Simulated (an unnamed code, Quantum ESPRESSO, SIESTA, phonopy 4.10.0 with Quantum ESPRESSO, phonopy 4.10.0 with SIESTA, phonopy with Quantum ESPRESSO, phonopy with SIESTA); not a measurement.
**ZnSe (Stilleite): converging finite-displacement phonons**

Which setting is enough for the force constants of ZnSe (Stilleite)?

Method: DFT PBE, plane waves, GBRV ultrasoft pseudopotentials (first level), in Quantum ESPRESSO 7.5.

**1. The starting structure**

The structure is cubic, space group F-43m (No. 216). Conventional cell: a = 5.668 Å, b = 5.668 Å, c = 5.668 Å, α = 90.00°, β = 90.00°, γ = 90.00°. Nearest to Zn lie 4 Se at 2.45 Å. Se has 4 Zn at 2.45 Å nearest. Farther neighbours and most contacts between anions are not listed.

**2. A probe with smearing**

A cheap run with smearing and empty bands tells whether the crystal has a gap, which sets the smearing width and the k meshes later on.

This step: DFT PBE, scalar-relativistic, plane waves, PAW; PAW set soft_1 (unnamed code).

input.yaml reads:

```yaml
crystal:
  lattice:
    - [-2.8338, 0.0, 2.8338]
    - [0.0, 2.8338, 2.8338]
    - [-2.8338, 2.8338, 0.0]
  atoms:
    - { symbol: Zn, position: [0.0, 0.0, 0.0] }
    - { symbol: Se, position: [0.25, 0.25, 0.25] }
kpoints:
  mp_grid: { grid: [6, 6, 6] }
hamiltonian:
  xc: pbe
  pseudopotentials: { kind: paw, paw: { folder: soft_1 } }
scf:
  occupations: { method: gaussian, width: 0.1 }
output:
  forces: true
  stress: true
  eigenvalues: true
```

The run is started by

```console
dft run input.yaml --threads 4 --pin off --max-ram 9216MiB --backend cpu --events-out ev --progress --plain --runs-dir out
```

Numbers of over 12 decimals in the logs are rounded to 6 here.

Log:

```text
Engine: dft, aarch64-unknown-linux-gnu
Pseudopotentials: kind: paw
Pseudopotential: Zn, paw, valence charge 12, recommended cutoff 420 eV (normal), soft_1/Zn.paw
Pseudopotential: Se, paw, valence charge 16, recommended cutoff 420 eV (normal), soft_1/Se.paw
Functional definition: PBE
  parameter kappa = 0.804
  parameter beta = 0.066725
  exchange = pbe_x(kappa = kappa, mu = beta*pi^2/3)
  correlation = pbe_c(beta = beta)
Crystal: 2 atoms, lattice volume = 45.513 Å³
Basis set: ecut = 420 eV, 893 PW (Γ), exchange–correlation on 54×54×54 points (8 copies of the dense FFT grid, shifted against one another)
Bands: 18, of which v1, the nominal top of the filled ones, is band 14 counted from 1 (13 counted from 0)
Symmetry: 24 space group operations
Space group: F-43m (ITA 216), of the structure as read, at distance tolerance 3.6e-5 Å
k-points: 16 of 216 (time reversal used)
[...]
E_aug_tail   = -0.000658  (compensation charges beyond the density's cutoff)
  E_ewald      = -2720.942845
  E_smearing   = -0.000000  (= −TS)
  E_closure    = 0.000000  (closes the sum)
  Σ components = -8789.532606   (vs F -8789.532606, Δ=0.00e0)
--- Forces (eV/Å), atoms counted from 1 ---
  atom   1  Zn    -0.00000000    -0.00000000    -0.00000000
  atom   2  Se    -0.00000000     0.00000000     0.00000000
  max |Σ_I F_I| component: 3.95e-17 eV/Å
--- Stress (GPa, compression-positive) ---
        2.127641      -0.000000       0.000000
       -0.000000       2.127641       0.000000
        0.000000       0.000000       2.127641
  P = ⅓ Tr σ = 2.1276 GPa (21.276 kbar)
--- Band table (eV; the first three rows and the last of 16) ---
  k-point 0: bands = [... 10 lower, 0.3713, 6.5448, 6.5448, 6.5448, 7.8279, 12.3510, 12.3510, 12.3510]
  k-point 1: bands = [... 10 lower, 0.3695, 4.6398, 6.2920, 6.2920, 9.0899, 12.4158, 12.7532, 12.7532]
  k-point 2: bands = [... 10 lower, 0.3777, 2.4879, 5.8639, 5.8639, 9.2213, 13.0263, 13.0263, 14.1075]
  k-point 15: bands = [... 10 lower, 0.6421, 1.8384, 3.9204, 3.9911, 11.0145, 11.3476, 14.8108, 15.1460]
[key lines of the parts left out:]
SCF converged after 8 iterations
Free energy (F): -8789.532606 eV
Fermi energy:    7.190552 eV
```

The job ended after 0.49 s (4 threads of Arm Neoverse V2, shared host; peak memory 0.3 GiB; 1.5 s of CPU time).

Numbers from this step:

```
pressure          : 2.128 GPa
gap on the k-mesh : 1.283 eV
volume per atom   : 22.76 Å³
```

A gap of 1.3 eV opens on this mesh, so the crystal is taken as an insulator; the start stands at 2.1 GPa.

**3. Relaxing the cell, Quantum ESPRESSO PBE**

A level has its own equilibrium cell, which is sought here; levels that aren't relaxed below take the first one's cell. Plane waves with GBRV ultrasoft potentials: the basis doesn't move with the atoms and converges with the cutoff.

This step: DFT PBE, plane waves, GBRV ultrasoft pseudopotentials (Quantum ESPRESSO 7.5).

relax.py reads:

```python
import os
import numpy as np
from ase.io import read, write
from ase.calculators.espresso import Espresso, EspressoProfile
from ase.constraints import FixSymmetry
from ase.optimize import BFGS
from ase.filters import FrechetCellFilter

def calculator(label):
    return Espresso(profile=EspressoProfile(command='mpirun -n 4 pw.x -nk 4', pseudo_dir=os.path.abspath('pseudo')), directory=label,
                    pseudopotentials={'Zn': 'Zn.upf', 'Se': 'Se.upf'}, kpts=(8, 8, 8),
                    input_data=dict(ecutwfc=61.0, ecutrho=366.0, occupations='smearing', smearing='gaussian', degauss=0.002, conv_thr=1e-10,
                                    mixing_beta=0.7, electron_maxstep=200, tprnfor=True, tstress=True))

atoms = read('POSCAR')
atoms.set_constraint(FixSymmetry(atoms, symprec=1e-3))
atoms.calc = calculator('relax')
opt = BFGS(FrechetCellFilter(atoms), trajectory='relax.traj')
if not opt.run(fmax=0.002, steps=80):
    raise RuntimeError('relaxation not converged')
print('cell', atoms.cell.cellpar().round(4), 'volume per atom', round(atoms.get_volume() / len(atoms), 4))
```

POSCAR reads:

```
Zn Se
 1.0000000000000000
    -2.8338000000000001    0.0000000000000000    2.8338000000000001
     0.0000000000000000    2.8338000000000001    2.8338000000000001
    -2.8338000000000001    2.8338000000000001    0.0000000000000000
 Zn  Se 
   1   1
Direct
 -0.0000000000000000  0.0000000000000000 -0.0000000000000000
  0.2500000000000000  0.2500000000000000  0.2500000000000000
```

The run is started by

```console
python relax.py
```

Log:

```text
[clock times left out]
Step          Energy          fmax
BFGS:    0    -6874.422311        0.312723
BFGS:    1    -6874.426121        0.252268
BFGS:    2    -6874.433521        0.010556
BFGS:    3    -6874.433536        0.000065
cell [ 4.0558  4.0558  4.0558 60.     60.     60.    ] volume per atom 23.5881
```

Relaxation path:

```csv
step,energy less that of the first step (eV),volume (Å³)
1,0.0000,45.51
2,-0.0038,45.82
3,-0.0112,47.12
4,-0.0112,47.18
```

```
conventional cell, symmetrised  before  after  change
                         a (Å)   5.668  5.736  +1.2 %
                         b (Å)   5.668  5.736  +1.2 %
                         c (Å)   5.668  5.736  +1.2 %
              volume (Å³/atom)   22.76  23.59  +3.7 %
```

Final coordinates:

```
CELL_PARAMETERS angstrom
-2.86790 0.00000 2.86790
0.00000 2.86790 2.86790
-2.86790 2.86790 0.00000
ATOMIC_POSITIONS crystal
Zn 0.00000 0.00000 0.00000
Se 0.25000 0.25000 0.25000
```

Numbers from this step:

```yaml
volume_per_atom: 23.59 Å³
```

The cutoff is raised for this step, since the stress converges more slowly than the forces and a low one would shrink the cell.

**4. Displaced cells, Quantum ESPRESSO PBE (own cell)**

At the zone centre all cells move alike, so single atoms of the unit cell are moved, by 0.02 Å along the few directions that symmetry leaves unlike. A plane-wave run of another program serves as the yardstick of the series.

forces.py reads:

```python
import os
import numpy as np
from ase.io import read, write
from ase.calculators.espresso import Espresso, EspressoProfile
from glob import glob

def calculator(label):
    return Espresso(profile=EspressoProfile(command='mpirun -n 4 pw.x -nk 4', pseudo_dir=os.path.abspath('pseudo')), directory=label,
                    pseudopotentials={'Zn': 'Zn.upf', 'Se': 'Se.upf'}, kpts=(8, 8, 8),
                    input_data=dict(ecutwfc=45.0, ecutrho=270.0, occupations='smearing', smearing='gaussian', degauss=0.002, conv_thr=1e-10,
                                    mixing_beta=0.7, electron_maxstep=200, tprnfor=True, tstress=False))

forces = []
for name in sorted(glob('POSCAR-*')):
    atoms = read(name, format='vasp')
    atoms.calc = calculator(name.replace('POSCAR', 'disp'))
    forces.append(atoms.get_forces())
    print(name, 'energy', round(atoms.get_potential_energy(), 6), 'eV  largest force', round(float(abs(forces[-1]).max()), 5), 'eV/A', flush=True)
np.save('forces.npy', np.array(forces))
```

POSCAR reads:

```
Zn Se
 1.0000000000000000
    -2.8679012000000004    0.0000000000000000    2.8679012000000004
     0.0000000000000000    2.8679012000000013    2.8679012000000008
    -2.8679012000000004    2.8679012000000013    0.0000000000000000
 Zn  Se 
   1   1
Direct
 -0.0000000000000000  0.0000000000000000 -0.0000000000000000
  0.2500000000000000  0.2500000000000000  0.2500000000000001
```

displace.py reads:

```python
import phonopy
from phonopy.interface.calculator import read_crystal_structure, write_supercells_with_displacements

cell, info = read_crystal_structure('POSCAR', interface_mode='vasp')
ph = phonopy.Phonopy(cell, supercell_matrix=[1, 1, 1], primitive_matrix='P')
ph.generate_displacements(distance=0.02)
write_supercells_with_displacements('vasp', ph.supercell, ph.supercells_with_displacements)
ph.save('phonopy_disp.yaml')
print(len(ph.supercells_with_displacements), 'displaced supercells of', len(ph.supercell), 'atoms')
```

The run is started by

```console
python displace.py
python forces.py
```

Log:

```text
POSCAR-001 energy -6874.409779 eV  largest force 0.0705 eV/A
POSCAR-002 energy -6874.409779 eV  largest force 0.07051 eV/A
```

The largest force component is 0.071 eV/Å. The forces are taken at 45 Ry, well under the cutoff of the relaxation, so they carry a larger basis error.

**5. From forces to phonons, Quantum ESPRESSO PBE (own cell)**

Forces over shifts give the constants, symmetry fills in the rest, and the drift of the forces is removed so that the acoustic modes vanish at Γ.

phonons.py reads:

```python
import numpy as np
import phonopy

ph = phonopy.load('phonopy_disp.yaml', produce_fc=False, is_nac=False)
f = np.load('forces.npy')
ph.forces = f - f.mean(axis=1, keepdims=True)
ph.produce_force_constants()
ph.symmetrize_force_constants()
ph.run_qpoints([[0, 0, 0]])
print('THz', np.round(ph.qpoints.frequencies[0], 3))
ph.set_irreps([0, 0, 0], degeneracy_tolerance=0.05)
ph.show_irreps()
```

The run is started by

```console
python phonons.py
```

Log:

```text
THz [-0.    -0.    -0.     5.837  5.837  5.837]

-------------------------------
  Irreducible representations
-------------------------------
q-point: [0. 0. 0.]
Point group: -43m
Point group at q-point: -43m

Original rotation matrices:

     1         2         3         4         5         6
 --------  --------  --------  --------  --------  --------
  1  0  0  -1 -1 -1   0  1  0   0  0  1   0  0  1   1  0  0
  0  1  0   0  0  1   1  0  0  -1 -1 -1  -1 -1 -1   0  1  0
  0  0  1   1  0  0  -1 -1 -1   0  1  0   1  0  0  -1 -1 -1

     7         8         9        10        11        12
 --------  --------  --------  --------  --------  --------
 -1 -1 -1   0  1  0   0  0  1   1  0  0  -1 -1 -1   0  1  0
  0  0  1   1  0  0   0  1  0   0  0  1   1  0  0  -1 -1 -1
  0  1  0   0  0  1  -1 -1 -1   0  1  0   0  0  1   1  0  0

    13        14        15        16        17        18
 --------  --------  --------  --------  --------  --------
  1  0  0  -1 -1 -1   0  1  0   0  0  1  -1 -1 -1   0  1  0
 -1 -1 -1   0  1  0   0  0  1   1  0  0   0  1  0   0  0  1
  0  1  0   0  0  1   1  0  0  -1 -1 -1   1  0  0  -1 -1 -1

    19        20        21        22        23        24
 --------  --------  --------  --------  --------  --------
  0  0  1   1  0  0   0  1  0   0  0  1   1  0  0  -1 -1 -1
  1  0  0  -1 -1 -1  -1 -1 -1   0  1  0   0  0  1   1  0  0
  0  1  0   0  0  1   0  0  1   1  0  0  -1 -1 -1   0  1  0

Transformation matrix:

-0.500  0.000 -0.500
 0.000  0.500  0.500
 0.500  0.500  0.000

Rotation matrices after transformation matrix:

     E        S4        C2        S4        C2        sgd
 --------  --------  --------  --------  --------  --------
  1  0  0   0  1  0  -1  0  0   0 -1  0   1  0  0   0  1  0
  0  1  0  -1  0  0   0 -1  0   1  0  0   0 -1  0   1  0  0
  0  0  1   0  0 -1   0  0  1   0  0 -1   0  0 -1   0  0  1

    C2        sgd       C3        sgd       C3        S4
 --------  --------  --------  --------  --------  --------
 -1  0  0   0 -1  0   0  0  1   0  0 -1   0  0  1   0  0 -1
  0  1  0  -1  0  0   1  0  0   0  1  0  -1  0  0   0 -1  0
  0  0 -1   0  0  1   0  1  0  -1  0  0   0 -1  0   1  0  0

    C3        sgd       C3        S4        C3        S4
 --------  --------  --------  --------  --------  --------
  0  0 -1   0  0  1   0  0 -1   0  0  1   0  1  0  -1  0  0
  1  0  0   0  1  0  -1  0  0   0 -1  0   0  0  1   0  0 -1
  0 -1  0   1  0  0   0  1  0  -1  0  0   1  0  0   0  1  0

    C3        sgd       C3        sgd       C3        S4
 --------  --------  --------  --------  --------  --------
  0 -1  0   1  0  0   0 -1  0   1  0  0   0  1  0  -1  0  0
  0  0  1   0  0 -1   0  0 -1   0  0  1   0  0 -1   0  0  1
 -1  0  0   0 -1  0   1  0  0   0  1  0  -1  0  0   0 -1  0

Character table:

  1 (  -0.000): T2
    ( 3,   0.0) ( 1, 180.0) ( 1, 180.0) ( 1, 180.0) ( 1, 180.0) ( 1,   0.0)
    ( 1, 180.0) ( 1,   0.0) ( 0,   0.0) ( 1,   0.0) ( 0,   0.0) ( 1, 180.0)
    ( 0,   0.0) ( 1,   0.0) ( 0,   0.0) ( 1, 180.0) ( 0,   0.0) ( 1, 180.0)
    ( 0,   0.0) ( 1,   0.0) ( 0,   0.0) ( 1,   0.0) ( 0,   0.0) ( 1, 180.0)

  4 (   5.837): T2
    ( 3,   0.0) ( 1, 180.0) ( 1, 180.0) ( 1, 180.0) ( 1, 180.0) ( 1,   0.0)
    ( 1, 180.0) ( 1,   0.0) ( 0,   0.0) ( 1,   0.0) ( 0,   0.0) ( 1, 180.0)
    ( 0,   0.0) ( 1,   0.0) ( 0,   0.0) ( 1, 180.0) ( 0,   0.0) ( 1, 180.0)
    ( 0,   0.0) ( 1,   0.0) ( 0,   0.0) ( 1,   0.0) ( 0,   0.0) ( 1, 180.0)
```

Numbers from this step:

* highest optical zone-centre mode (no LO-TO term): 194.7 cm⁻¹
* lowest optical zone-centre mode: 194.7 cm⁻¹

No LO-TO term; unit eigenvectors of the mass-weighted matrix. Modes at Γ, with each element's share of the kinetic energy:

```
mode  frequency (cm⁻¹)  symmetry  Zn %  Se %
   1               0.0        T2    45    55
   2               0.0        T2    45    55
   3               0.0        T2    45    55
   4             194.7        T2    55    45
   5             194.7        T2    55    45
   6             194.7        T2    55    45
```

Displacements in mode 4 (194.7 cm⁻¹), the largest set to 1:
```
Zn1  0.00  0.24  1.00
Se2  0.00 -0.20 -0.83
```

The lowest optical mode at Γ lies at 195 cm⁻¹.

**6. Displaced cells, shift 0.02 Å**

A small shift can drown in the noise of the forces and a large one picks up anharmonic terms, so the shift is scanned. Strictly confined atomic orbitals (TZP) keep the basis small; forces then carry an error of the basis and a ripple from the real-space grid.

This step: DFT PBE, numerical atomic orbitals (TZP), PseudoDojo norm-conserving pseudopotentials converted to PSML (SIESTA 5.4.2).

forces.py reads:

```python
import os
import numpy as np
from ase.io import read, write
from ase.units import Rydberg
from ase.calculators.siesta import Siesta
from ase.calculators.siesta.parameters import Species
from glob import glob

def calculator(label):
    return Siesta(label='siesta', directory=label, command='mpirun -n 4 siesta < PREFIX.fdf > PREFIX.out', xc='PBE', basis_set='TZP',
                  energy_shift=0.005 * Rydberg, mesh_cutoff=800 * Rydberg, spin='non-polarized', pseudo_path=os.path.abspath('pseudo'), symlink_pseudos=True,
                  species=[Species(symbol=e, basis_set='TZP', pseudopotential=e + '.psml') for e in ['Zn', 'Se']],
                  fdf_arguments={'kgrid.MonkhorstPack': ['8 0 0 0.0', '0 8 0 0.0', '0 0 8 0.0'], 'SCF.DM.Tolerance': 1e-6, 'MaxSCFIterations': 200, 'SCF.MustConverge': True,
                                 'ElectronicTemperature': '0.01 eV', 'SCF.Mixer.Weight': 0.2, 'SCF.Mixer.History': 8, 'Diag.ParallelOverK': True,
                                 'Grid.CellSampling': ['0.5 0.5 0.0', '0.5 0.0 0.5', '0.0 0.5 0.5']})

forces = []
for name in sorted(glob('POSCAR-*')):
    atoms = read(name, format='vasp')
    atoms.calc = calculator(name.replace('POSCAR', 'disp'))
    forces.append(atoms.get_forces())
    print(name, 'energy', round(atoms.get_potential_energy(), 6), 'eV  largest force', round(float(abs(forces[-1]).max()), 5), 'eV/A', flush=True)
np.save('forces.npy', np.array(forces))
```

POSCAR is that of step 4.

displace.py is that of step 4.

The run is started by

```console
python displace.py
python forces.py
```

Log:

```text
POSCAR-001 energy -8986.528391 eV  largest force 0.08371 eV/A
POSCAR-002 energy -8986.528378 eV  largest force 0.08337 eV/A
```

The largest force component is 0.084 eV/Å.

**7. Force constants by phonopy, shift 0.02 Å**

phonons.py is that of step 5.

The run is started by

```console
python phonons.py
```

Log:

```text
THz [-0.     0.     0.     6.336  6.336  6.336]

-------------------------------
  Irreducible representations
-------------------------------
q-point: [0. 0. 0.]
Point group: -43m
Point group at q-point: -43m

Original rotation matrices:

     1         2         3         4         5         6
 --------  --------  --------  --------  --------  --------
  1  0  0  -1 -1 -1   0  1  0   0  0  1   0  0  1   1  0  0
  0  1  0   0  0  1   1  0  0  -1 -1 -1  -1 -1 -1   0  1  0
  0  0  1   1  0  0  -1 -1 -1   0  1  0   1  0  0  -1 -1 -1

     7         8         9        10        11        12
 --------  --------  --------  --------  --------  --------
[...]
13        14        15        16        17        18
 --------  --------  --------  --------  --------  --------
[...]
19        20        21        22        23        24
[...]
Transformation matrix:

-0.500  0.000 -0.500
 0.000  0.500  0.500
 0.500  0.500  0.000

Rotation matrices after transformation matrix:

     E        S4        C2        S4        C2        sgd
[...]
C2        sgd       C3        sgd       C3        S4
[...]
C3        sgd       C3        S4        C3        S4
 --------  --------  --------  --------  --------  --------
[...]
C3        sgd       C3        sgd       C3        S4
 --------  --------  --------  --------  --------  --------
[...]
0  0  1   0  0 -1   0  0 -1   0  0  1   0  0 -1   0  0  1
 -1  0  0   0 -1  0   1  0  0   0  1  0  -1  0  0   0 -1  0

Character table:

  1 (  -0.000): T2
    ( 3,   0.0) ( 1, 180.0) ( 1, 180.0) ( 1, 180.0) ( 1, 180.0) ( 1,   0.0)
    ( 1, 180.0) ( 1,   0.0) ( 0,   0.0) ( 1,   0.0) ( 0,   0.0) ( 1, 180.0)
    ( 0,   0.0) ( 1,   0.0) ( 0,   0.0) ( 1, 180.0) ( 0,   0.0) ( 1, 180.0)
[...]
4 (   6.336): T2
[...]
( 0,   0.0) ( 1,   0.0) ( 0,   0.0) ( 1, 180.0) ( 0,   0.0) ( 1, 180.0)
    ( 0,   0.0) ( 1,   0.0) ( 0,   0.0) ( 1,   0.0) ( 0,   0.0) ( 1, 180.0)
```

The highest optical mode goes from 195 cm⁻¹ in the first run to 211 cm⁻¹ in the same cell.

**8. The two compared: Quantum ESPRESSO PBE GBRV ultrasoft 45 (own cell) and SIESTA PBE TZP, shift 0.02 A**

Both runs label their modes, so like is set beside like.

Numbers from this step:

| Item | Value |
| --- | --- |
| root-mean-square difference | 16.64 cm⁻¹ |
| largest difference | 16.64 cm⁻¹ |

Optical modes, paired by symmetry label. Frequencies side by side, by row:

```
q (reciprocal lattice)  mode  Quantum ESPRESSO PBE GBRV ultrasoft 45 (own cell) (cm⁻¹)  SIESTA PBE TZP, shift 0.02 A (cm⁻¹)
                 0 0 0     4                                                     194.7                                211.3
                 0 0 0     5                                                     194.7                                211.3
                 0 0 0     6                                                     194.7                                211.3
```

The largest difference on the solved modes is 16.6 cm⁻¹, 8.5 % of the first level's highest frequency, on a mode that goes from 195 to 211 cm⁻¹.

**9. Displaced cells, shift 0.001 Å**

forces.py is that of step 6.

POSCAR is that of step 6.

displace.py: that of step 6 with these lines changed.

```diff
@@ -5,3 +5,3 @@
 ph = phonopy.Phonopy(cell, supercell_matrix=[1, 1, 1], primitive_matrix='P')
-ph.generate_displacements(distance=0.02)
+ph.generate_displacements(distance=0.001)
 write_supercells_with_displacements('vasp', ph.supercell, ph.supercells_with_displacements)
```

The run is started by

```console
python displace.py
python forces.py
```

Log:

```text
POSCAR-001 energy -8986.529526 eV  largest force 0.00483 eV/A
POSCAR-002 energy -8986.529525 eV  largest force 0.00417 eV/A
```

Hardware: 4 MPI ranks.

The largest force components lie between 0.0042 and 0.0048 eV/Å; forces this small want a tight SCF. The forces don't sum to zero: up to 8.7e-4 eV/Å is left over, a ripple of the grid that the frequencies inherit.

(Continued in part 2 of 2.)

[Host names and launcher messages were left out of these logs when they were recorded.]

[Logs are printed without paths, hosts, clocks, repeated set-up lines and the standing remarks that a program may print on its own settings, such as how far it seeks lower states.]

[Hosts, paths, dates, database ids (printed as entryN), source tags and the programs' standing remarks are cut or masked in the printed files.]
